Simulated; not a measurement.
**La5Tl3 (I4/mcm) as a reference phase**

Wanted: La5Tl3 (I4/mcm) at rest, in the settings of the defect cells.

Main program and level: unnamed code; plane-wave PAW DFT, PBEsol; relaxation of a reference phase for chemical potentials; PAW set soft_1.

### Step 1. The starting structure

Symmetry: I4/mcm, No. 140, tetragonal system. Conventional cell: a = 12.877 Å, b = 12.877 Å, c = 6.393 Å, α = 90.00°, β = 90.00°, γ = 90.00°. La has 6 Tl at 3.35 to 3.68 Å and 1 La at 3.57 Å nearest. Nearest to La lie 2 La at 3.20 Å and 4 Tl at 3.38 Å. Nearest to Tl lie 10 La at 3.35 to 3.68 Å. Nearest to Tl lie 2 Tl at 3.20 Å and 8 La at 3.44 Å. Farther neighbours are not listed.

### Step 2. Reference phase

Cell and atoms are relaxed together, until forces and stress fall under their thresholds.

pbesol/input.yaml reads:

```yaml
crystal:
  lattice:
    - [-6.43854, 6.43854, 3.196451]
    - [6.43854, -6.43854, 3.196451]
    - [6.43854, 6.43854, -3.196451]
  atoms:
    - { symbol: La, position: [0.0826425, 0.2211875, 0.30383] }
    - { symbol: La, position: [0.9173575, 0.7788125, 0.69617] }
    - { symbol: La, position: [0.5826425, 0.2788125, 0.861455] }
    - { symbol: La, position: [0.4173575, 0.7211875, 0.138545] }
    - { symbol: La, position: [0.7788125, 0.0826425, 0.861455] }
    - { symbol: La, position: [0.2211875, 0.9173575, 0.138545] }
    - { symbol: La, position: [0.7211875, 0.5826425, 0.30383] }
    - { symbol: La, position: [0.2788125, 0.4173575, 0.69617] }
    - { symbol: La, position: [0.75, 0.25, 0.5] }
    - { symbol: La, position: [0.25, 0.75, 0.5] }
    - { symbol: Tl, position: [0.1633855, 0.6633855, 0.826771] }
    - { symbol: Tl, position: [0.8366145, 0.3366145, 0.173229] }
    - { symbol: Tl, position: [0.6633855, 0.8366145, 0.5] }
    - { symbol: Tl, position: [0.3366145, 0.1633855, 0.5] }
    - { symbol: Tl, position: [0.75, 0.75, 0.0] }
    - { symbol: Tl, position: [0.25, 0.25, 0.0] }
basis:
  ecutwfc: 420
  xc_grid: 2
hamiltonian:
  xc: pbesol
  pseudopotentials: { kind: paw, paw: { folder: soft_1 }, xc_functional: pbe }
kpoints:
  mp_grid: { grid: [7, 7, 7] }
scf:
  occupations: { method: fermi_dirac, width: 0.05 }
  max_iter: 150
output:
  forces: true
  stress: true
relax:
  f_tol: 0.01
  max_steps: 60
  cell: {}
checkpoint:
  write: "../pbesol.run"
  compress: false
  write_wavefunctions: false
  write_every: 100000
```

Started as:

```sh
$ dft run input.yaml --threads 4 --pin off --max-ram 6594MiB --backend cpu --events-out ev --progress --plain --runs-dir out
```

Numbers of over 12 decimals in the logs are rounded to 6 here.

The program printed:

```text
[... repeated set-up lines and file paths are left out, and long positions are rounded to six places ...]
Engine: dft, aarch64-unknown-linux-gnu
Pseudopotentials: kind: paw
Pseudopotential: La, paw, valence charge 11, recommended cutoff 420 eV (normal), soft_1/La.paw
Pseudopotential: Tl, paw, valence charge 13, recommended cutoff 420 eV (normal), soft_1/Tl.paw
Functional definition: PBEsol
  exchange = pbesol_x
  correlation = pbesol_c
Crystal: 16 atoms, lattice volume = 530.033 Å³
Basis set: ecut = 420 eV, 10343 PW (Γ), exchange–correlation on 144×144×144 points (8 copies of the dense FFT grid, shifted against one another)
Bands: 113, of which v1, the nominal top of the filled ones, is band 94 counted from 1 (93 counted from 0)
Symmetry: 16 space group operations
Space group: I4/mcm (ITA 140), of the structure as read, at distance tolerance 8.1e-5 Å
k-points: 40 of 343
Non-local potential: La, projectors of the file, l = 0: 3, l = 1: 2, l = 2: 2, l = 3: 3
Non-local potential: Tl, projectors of the file, l = 0: 2, l = 1: 2, l = 2: 2, l = 3: 1
PAW form: soft (Blöchl's): semilocal exchange-correlation on the pseudo side does not see the compensation charge
PAW frozen core: La, regenerated for the run's functional, and the local potential with it (the file was generated under x = pbe(κ = 0.804, μ = 0.219515), c = pbe(β = 0.066725))
PAW frozen core: Tl, regenerated for the run's functional, and the local potential with it (the file was generated under x = pbe(κ = 0.804, μ = 0.219515), c = pbe(β = 0.066725))
PAW one-centre angular grid: La, 590 points (default); XC on 64 Gauss nodes
PAW one-centre angular grid: Tl, 590 points (default); XC on 64 Gauss nodes
Initial density: superposition of atomic densities (chi_scale 0.1, normalization cell, long waves kept (reshape's long-wave potential 0.07 eV rms))
Initial wavefunctions: pseudopotential atomic-orbital guess
Functional: x = pbesol(κ = 0.804, μ = 0.123457), c = pbesol(β = 0.046)
SCF iter   1: F=—  HF=-129414.620234 eV  |F-HF|=—  |Δ(HF+E_count)|=         —  Δρ=4.70e-2  dr2=7.20e1  ethr=3.10e-3  ⟨swp⟩=5.6  Hψ=20726  notcnv=0
preconditioner: auto → Kerker (q_TF=auto, 2.295 Å⁻¹)  [metal: Δε(μ)=0.008 eV  Ē_g=10.290 eV  σ=0.050 eV  W_gap=0.04  n_scr=118 (ndim 8)  ℏωp=20.9 eV  f_vac=0.000  D(μ)=22.76/eV (n_scr^D=186)]
SCF iter   2: F=—  HF=-129408.045699 eV  |F-HF|=—  |Δ(HF+E_count)|=    6.57e0  Δρ=1.96e-2  dr2=1.12e1  ethr=3.10e-3  ⟨swp⟩=6.0  Hψ=9132  notcnv=0  defer=1
SCF iter   3: F=—  HF=-129406.776457 eV  |F-HF|=—  |Δ(HF+E_count)|=    1.27e0  Δρ=7.32e-3  dr2=4.77e-1  ethr=3.10e-3  ⟨swp⟩=5.5  Hψ=8797  notcnv=0  defer=2
SCF iter   4: F=—  HF=-129406.694152 eV  |F-HF|=—  |Δ(HF+E_count)|=   8.23e-2  Δρ=2.18e-3  dr2=1.15e-1  ethr=2.54e-4  ⟨swp⟩=8.9  Hψ=14122  notcnv=0  defer=46
SCF iter   5: F=—  HF=-129406.687994 eV  |F-HF|=—  |Δ(HF+E_count)|=   6.16e-3  Δρ=9.74e-4  dr2=5.62e-3  ethr=6.11e-5  ⟨swp⟩=5.0  Hψ=8385  notcnv=0  defer=16
SCF iter   6: F=—  HF=-129406.686956 eV  |F-HF|=—  |Δ(HF+E_count)|=   1.04e-3  Δρ=3.70e-4  dr2=1.65e-3  ethr=2.99e-6  ⟨swp⟩=2.5  Hψ=9182  notcnv=0  defer=3
SCF iter   7: F=—  HF=-129406.686732 eV  |F-HF|=—  |Δ(HF+E_count)|=   2.25e-4  Δρ=6.87e-5  dr2=6.32e-5  ethr=8.78e-7  ⟨swp⟩=2.2  Hψ=8666  notcnv=0
SCF iter   8: F=—  HF=-129406.686918 eV  |F-HF|=—  |Δ(HF+E_count)|=   1.87e-4  Δρ=1.76e-5  dr2=5.66e-6  ethr=3.36e-8  ⟨swp⟩=2.1  Hψ=5166  notcnv=0  defer=1
SCF iter   9: F=—  HF=-129406.686918 eV  |F-HF|=—  |Δ(HF+E_count)|=   3.31e-7  Δρ=4.98e-6  dr2=1.85e-7  ethr=3.01e-9  ⟨swp⟩=2.1  Hψ=6720  notcnv=0
SCF iter  10: F=-129406.686918 eV  HF=-129406.686918 eV  |F-HF|=1.85e-9  |Δ(HF+E_count)|=   2.74e-8  Δρ=7.21e-7  dr2=4.83e-9  ethr=5.32e-11  ⟨swp⟩=5.0  Hψ=18174  notcnv=0
SCF 1 converged in 10 iterations: F = -129406.686918 eV  dr2 = 4.83e-9
  greatest PAW one-centre occupation: 0.972 electrons in one spin orbital (limit 2), on the La atom at site 7 (counted from 0), in its partial waves of l = 0
relax step   1: F+E_penalty+E_count = -129406.68691813 eV  Δ(F+E_penalty+E_count) = +0.000e0 eV  max|allowed force component| = 9.389e-2 eV/Å  Δτ_max = 0.0000 Å  P = -2.421 GPa  Ω = 530.033 Å³  (10 SCF iters, dr2 threshold 1.00e-7 eV, accepted)
[... the SCF cycles and remarks between the steps are left out from here to the last step ...]
relax step   2: F+E_penalty+E_count = -129406.89698208 eV  Δ(F+E_penalty+E_count) = -2.101e-1 eV  max|allowed force component| = 1.529e-1 eV/Å  Δτ_max = 0.0407 Å  P = +1.037 GPa  Ω = 492.812 Å³  energy of the carried Pulay correction = +1.901e-3 eV  (7 SCF iters, dr2 threshold 1.60e-6 eV, accepted)
relax step   3: F+E_penalty+E_count = -129406.94139492 eV  Δ(F+E_penalty+E_count) = -4.441e-2 eV  max|allowed force component| = 1.505e-2 eV/Å  Δτ_max = 0.0253 Å  P = -0.086 GPa  Ω = 502.269 Å³  energy of the carried Pulay correction = +1.405e-3 eV  (6 SCF iters, dr2 threshold 1.60e-6 eV, accepted)
relax step   4: F+E_penalty+E_count = -129406.94322923 eV  Δ(F+E_penalty+E_count) = -1.834e-3 eV  max|allowed force component| = 4.650e-3 eV/Å  Δτ_max = 0.0033 Å  P = -0.029 GPa  Ω = 501.566 Å³  energy of the carried Pulay correction = +1.441e-3 eV  (6 SCF iters, dr2 threshold 1.65e-7 eV, accepted)
relax step   5: F+E_penalty+E_count = -129406.94398297 eV  Δ(F+E_penalty+E_count) = -7.537e-4 eV  max|allowed force component| = 3.037e-3 eV/Å  Δτ_max = 0.0022 Å  P = +0.005 GPa  Ω = 500.961 Å³  energy of the carried Pulay correction = +1.473e-3 eV  (6 SCF iters, dr2 threshold 3.91e-8 eV, accepted)
Basis set: ecut = 420 eV, 9803 PW (Γ), exchange–correlation on 128×128×128 points (8 copies of the dense FFT grid, shifted against one another)
Initial wavefunctions: pseudopotential atomic-orbital guess (no wavefunctions were taken with the density)
iter 1 solved again at ethr=9.16e-8 eV; its pass at ethr=3.10e-3 eV (dr2=1.72e-4 eV) is discarded
SCF iter   1: F=—  HF=-129406.942795 eV  |F-HF|=—  |Δ(HF+E_count)|=         —  Δρ=2.57e-5  dr2=5.63e-7  ethr=9.16e-8  ⟨swp⟩=4.0  Hψ=35094  notcnv=0
SCF iter   2: F=—  HF=-129406.942602 eV  |F-HF|=—  |Δ(HF+E_count)|=   1.93e-4  Δρ=1.35e-5  dr2=1.48e-7  ethr=3.00e-10  ⟨swp⟩=2.5  Hψ=8367  notcnv=0
SCF iter   3: F=—  HF=-129406.942602 eV  |F-HF|=—  |Δ(HF+E_count)|=   2.22e-7  Δρ=1.47e-6  dr2=3.65e-9  ethr=7.89e-11  ⟨swp⟩=2.0  Hψ=7329  notcnv=0
SCF iter   4: F=—  HF=-129406.942602 eV  |F-HF|=—  |Δ(HF+E_count)|=   1.72e-9  Δρ=1.88e-7  dr2=6.53e-10  ethr=1.94e-12  ⟨swp⟩=2.0  Hψ=8484  notcnv=0
SCF iter   5: F=—  HF=-129406.942602 eV  |F-HF|=—  |Δ(HF+E_count)|=    0.00e0  Δρ=1.08e-7  dr2=2.24e-10  ethr=1.00e-12  ⟨swp⟩=5.0  Hψ=17424  notcnv=0
SCF iter   6: F=-129406.942602 eV  HF=-129406.942602 eV  |F-HF|=4.37e-11  |Δ(HF+E_count)|=  5.82e-11  Δρ=3.28e-8  dr2=1.36e-11  ethr=1.00e-12  ⟨swp⟩=4.2  Hψ=13056  notcnv=0
SCF 6 converged in 6 iterations: F = -129406.942602 eV  dr2 = 1.36e-11
relax step   6: F+E_penalty+E_count = -129406.94260174 eV  Δ(F+E_penalty+E_count) = +1.381e-3 eV  max|allowed force component| = 3.074e-3 eV/Å  Δτ_max = 0.0000 Å  P = +0.004 GPa  Ω = 500.961 Å³  stress off target by 8.77e-3 GPa  SCF on the basis re-selected at this cell (its energy is not comparable with the rows above)  (6 SCF iters)
basis re-selected at this cell: Δ(F+E_penalty+E_count) = +1.381e-3 eV, ΔP = -0.001 GPa vs the last step (what re-selecting the basis moved, of the pressure what is left beyond the Pulay correction that the steps carried, after the strain that the cell walked [...]
SCF converged after 6 iterations
Free energy (F): -129406.942602 eV
Harris-Foulkes:  -129406.942602 eV  (|F-HF|=4.37e-11)
Internal energy: -129406.783670 eV  (E = F + TS)
E sigma→0 (E₀):  -129406.863136 eV
Entropy (-TS):   -0.158932 eV (-9.933 meV/atom)
Fermi energy:    11.770969 eV
--- Per-component energies (eV) ---
  E_band       = -210.404607
  E_kinetic    = 3475.048689
  E_local      = -8103.954942  (includes V_loc(G=0)·N_el)
  E_nonlocal   = 2778.087285
  E_hartree    = 3012.570868
  E_xc         = -2527.326913
  E_vxc        = -2193.023131  (∫ρ·V_xc dr)
  E_paw        = -113519.438871  (= ΣΔE_a)
  E_vpaw       = -2191.704004  (= ΣTr[D̂ρ^β])
  E_aug_tail   = -0.000260  (compensation charges beyond the density's cutoff)
  E_ewald      = -14523.689883
  E_core_change = 1.920358  (= ΣΔE_core)
  E_smearing   = -0.158932  (= −TS)
  E_closure    = 0.000000  (closes the sum)
  Σ components = -129406.942602   (vs F -129406.942602, Δ=0.00e0)
--- Forces (eV/Å), atoms counted from 1 ---
  atom   1  La     0.00189853    -0.00307418     0.00000000
  atom   2  La    -0.00189853     0.00307418    -0.00000000
  atom   3  La    -0.00189853    -0.00307418     0.00000000
  atom   4  La     0.00189853     0.00307418     0.00000000
  atom   5  La    -0.00307418    -0.00189853    -0.00000000
  atom   6  La     0.00307418     0.00189853     0.00000000
  atom   7  La    -0.00307418     0.00189853    -0.00000000
  atom   8  La     0.00307418    -0.00189853     0.00000000
  atom   9  La    -0.00000000     0.00000000    -0.00000000
  atom  10  La     0.00000000     0.00000000     0.00000000
  atom  11  Tl    -0.00096421    -0.00096421     0.00000000
  atom  12  Tl     0.00096421     0.00096421    -0.00000000
  atom  13  Tl     0.00096421    -0.00096421     0.00000000
  atom  14  Tl    -0.00096421     0.00096421    -0.00000000
  atom  15  Tl    -0.00000000     0.00000000    -0.00000000
  atom  16  Tl    -0.00000000     0.00000000     0.00000000
  max |Σ_I F_I| component: 8.24e-18 eV/Å
--- Stress (GPa, compression-positive) ---
        0.008770       0.000000       0.000000
        0.000000       0.008770      -0.000000
        0.000000      -0.000000      -0.005546
  P = ⅓ Tr σ = 0.0040 GPa (0.040 kbar)
--- Relaxed structure (5 steps of the walk, 5 accepted, 1 SCFs on fresh bases) ---
  F+E_penalty+E_count = -129406.94260174 eV   max|allowed force component| = 3.074e-3 eV/Å   (the final SCF, on the basis selected at the relaxed cell)
  cell:  # Å, volume = 500.9606 Å³
    - [-6.335065, 6.335065, 3.120623]
    - [6.335065, -6.335065, 3.120623]
    - [6.335065, 6.335065, -3.120623]
  atoms:
    - { symbol: La, position: [0.086108, 0.221610, 0.307719] }
    - { symbol: La, position: [0.913892, 0.778390, 0.692281] }
    - { symbol: La, position: [0.586108, 0.278390, 0.864498] }
    - { symbol: La, position: [0.413892, 0.721610, 0.135502] }
    - { symbol: La, position: [0.778390, 0.086108, 0.864498] }
    - { symbol: La, position: [0.221610, 0.913892, 0.135502] }
    - { symbol: La, position: [0.721610, 0.586108, 0.307719] }
    - { symbol: La, position: [0.278390, 0.413892, 0.692281] }
    - { symbol: La, position: [0.75, 0.250000, 0.5] }
    - { symbol: La, position: [0.250000, 0.75, 0.5] }
    - { symbol: Tl, position: [0.161249, 0.661249, 0.822497] }
    - { symbol: Tl, position: [0.838751, 0.338751, 0.177503] }
    - { symbol: Tl, position: [0.661249, 0.838751, 0.5] }
    - { symbol: Tl, position: [0.338751, 0.161249, 0.5] }
    - { symbol: Tl, position: [0.750000, 0.750000, 0] }
    - { symbol: Tl, position: [0.250000, 0.250000, 0] }
```

Run time: 4.8 min. Hardware: 4 threads of Arm Neoverse V1, shared host; peak memory 3 GiB; 19 min of CPU time.

Relaxation path:

```tsv
step	energy less that of the first step (eV)	largest force component (eV/Å)	pressure (GPa)	volume (Å³)
1	0.0000	0.0939	-2.42	530.03
2	-0.2101	0.1529	1.04	492.81
3	-0.2545	0.0151	-0.09	502.27
4	-0.2563	0.0046	-0.03	501.57
5	-0.2571	0.0030	0.00	500.96
6*	-0.2557	0.0031	0.00	500.96
```

Relaxation steps marked * repeat the geometry before them on a plane-wave basis chosen anew for their cell, so energy and pressure can jump there.

Forces are held to the 16 operations that the run works with; a distortion that breaks them can't arise in this run.

```tsv
conventional cell, symmetrised	before	after	change
a (Å)	12.877	12.670	-1.6 %
b (Å)	12.877	12.670	-1.6 %
c (Å)	6.393	6.241	-2.4 %
volume (Å³/atom)	33.13	31.31	-5.5 %
```

The atoms that moved most (Å, as changes of fractional coordinates times the final cell):

```tsv
atom	dx	dy	dz	length
La5	0.044	-0.005	0.000	0.044
La4	0.005	-0.044	0.000	0.044
La1	0.005	0.044	0.000	0.044
La7	0.044	0.005	0.000	0.044
La8	-0.044	-0.005	0.000	0.044
La3	-0.005	0.044	0.000	0.044
La6	-0.044	0.005	0.000	0.044
La2	-0.005	-0.044	0.000	0.044
```

Final coordinates:

```xyz
16
Lattice="-6.3351 6.3351 3.1206 6.3351 -6.3351 3.1206 6.3351 6.3351 -3.1206" Properties=species:S:1:pos:R:3 pbc="T T T"
La    2.8078    1.0910    0.0000
La    3.5272    5.2441    3.1206
La    3.5272    7.4261    0.0000
La    2.8078   -1.0910    3.1206
La    1.0910    9.8623    0.0000
La    5.2441   -3.5272    3.1206
La    1.0910    2.8078    3.1206
La    5.2441    3.5272    0.0000
La    0.0000    6.3351    1.5603
La    6.3351    0.0000    1.5603
Tl    8.3781    2.0430    0.0000
Tl   -2.0430    4.2920    3.1206
Tl    4.2920    2.0430    3.1206
Tl    2.0430    4.2920    0.0000
Tl    0.0000    0.0000    4.6809
Tl    0.0000    0.0000    1.5603
```

Numbers from this step:

* energy per atom on the program's zero: -8087.9289 eV

The relaxation ends with a largest force component of 0.0031 eV/Å and a pressure of 0.00 GPa.

### Step 3. What came out

* formation energy from La (dhcp) and Tl (hcp): -0.382 eV/atom
* volume per atom, start and end: 33.13 and 31.31 Å³
* cell vectors at the end, lengths: 9.487, 9.487, 9.487 Å

**Reading.** The cell shrank by 5.5 % in volume. From the first step to the last the energy fell by 0.256 eV, across changes of basis, and the largest move was 0.044 Å (La5 and 7 other atoms alike). The energy per atom is on the program's own zero and has a meaning only in differences between runs alike.

[Logs are printed without paths, hosts, clocks, repeated set-up lines and the standing remarks that a program may print on its own settings, such as how far it seeks lower states.]

[Elemental Th, Pa, Ac and Ra were run at their measured lattice, without relaxation.]

[Hosts, paths, dates, database ids (printed as entryN), source tags and the programs' standing remarks are cut or masked in the printed files.]
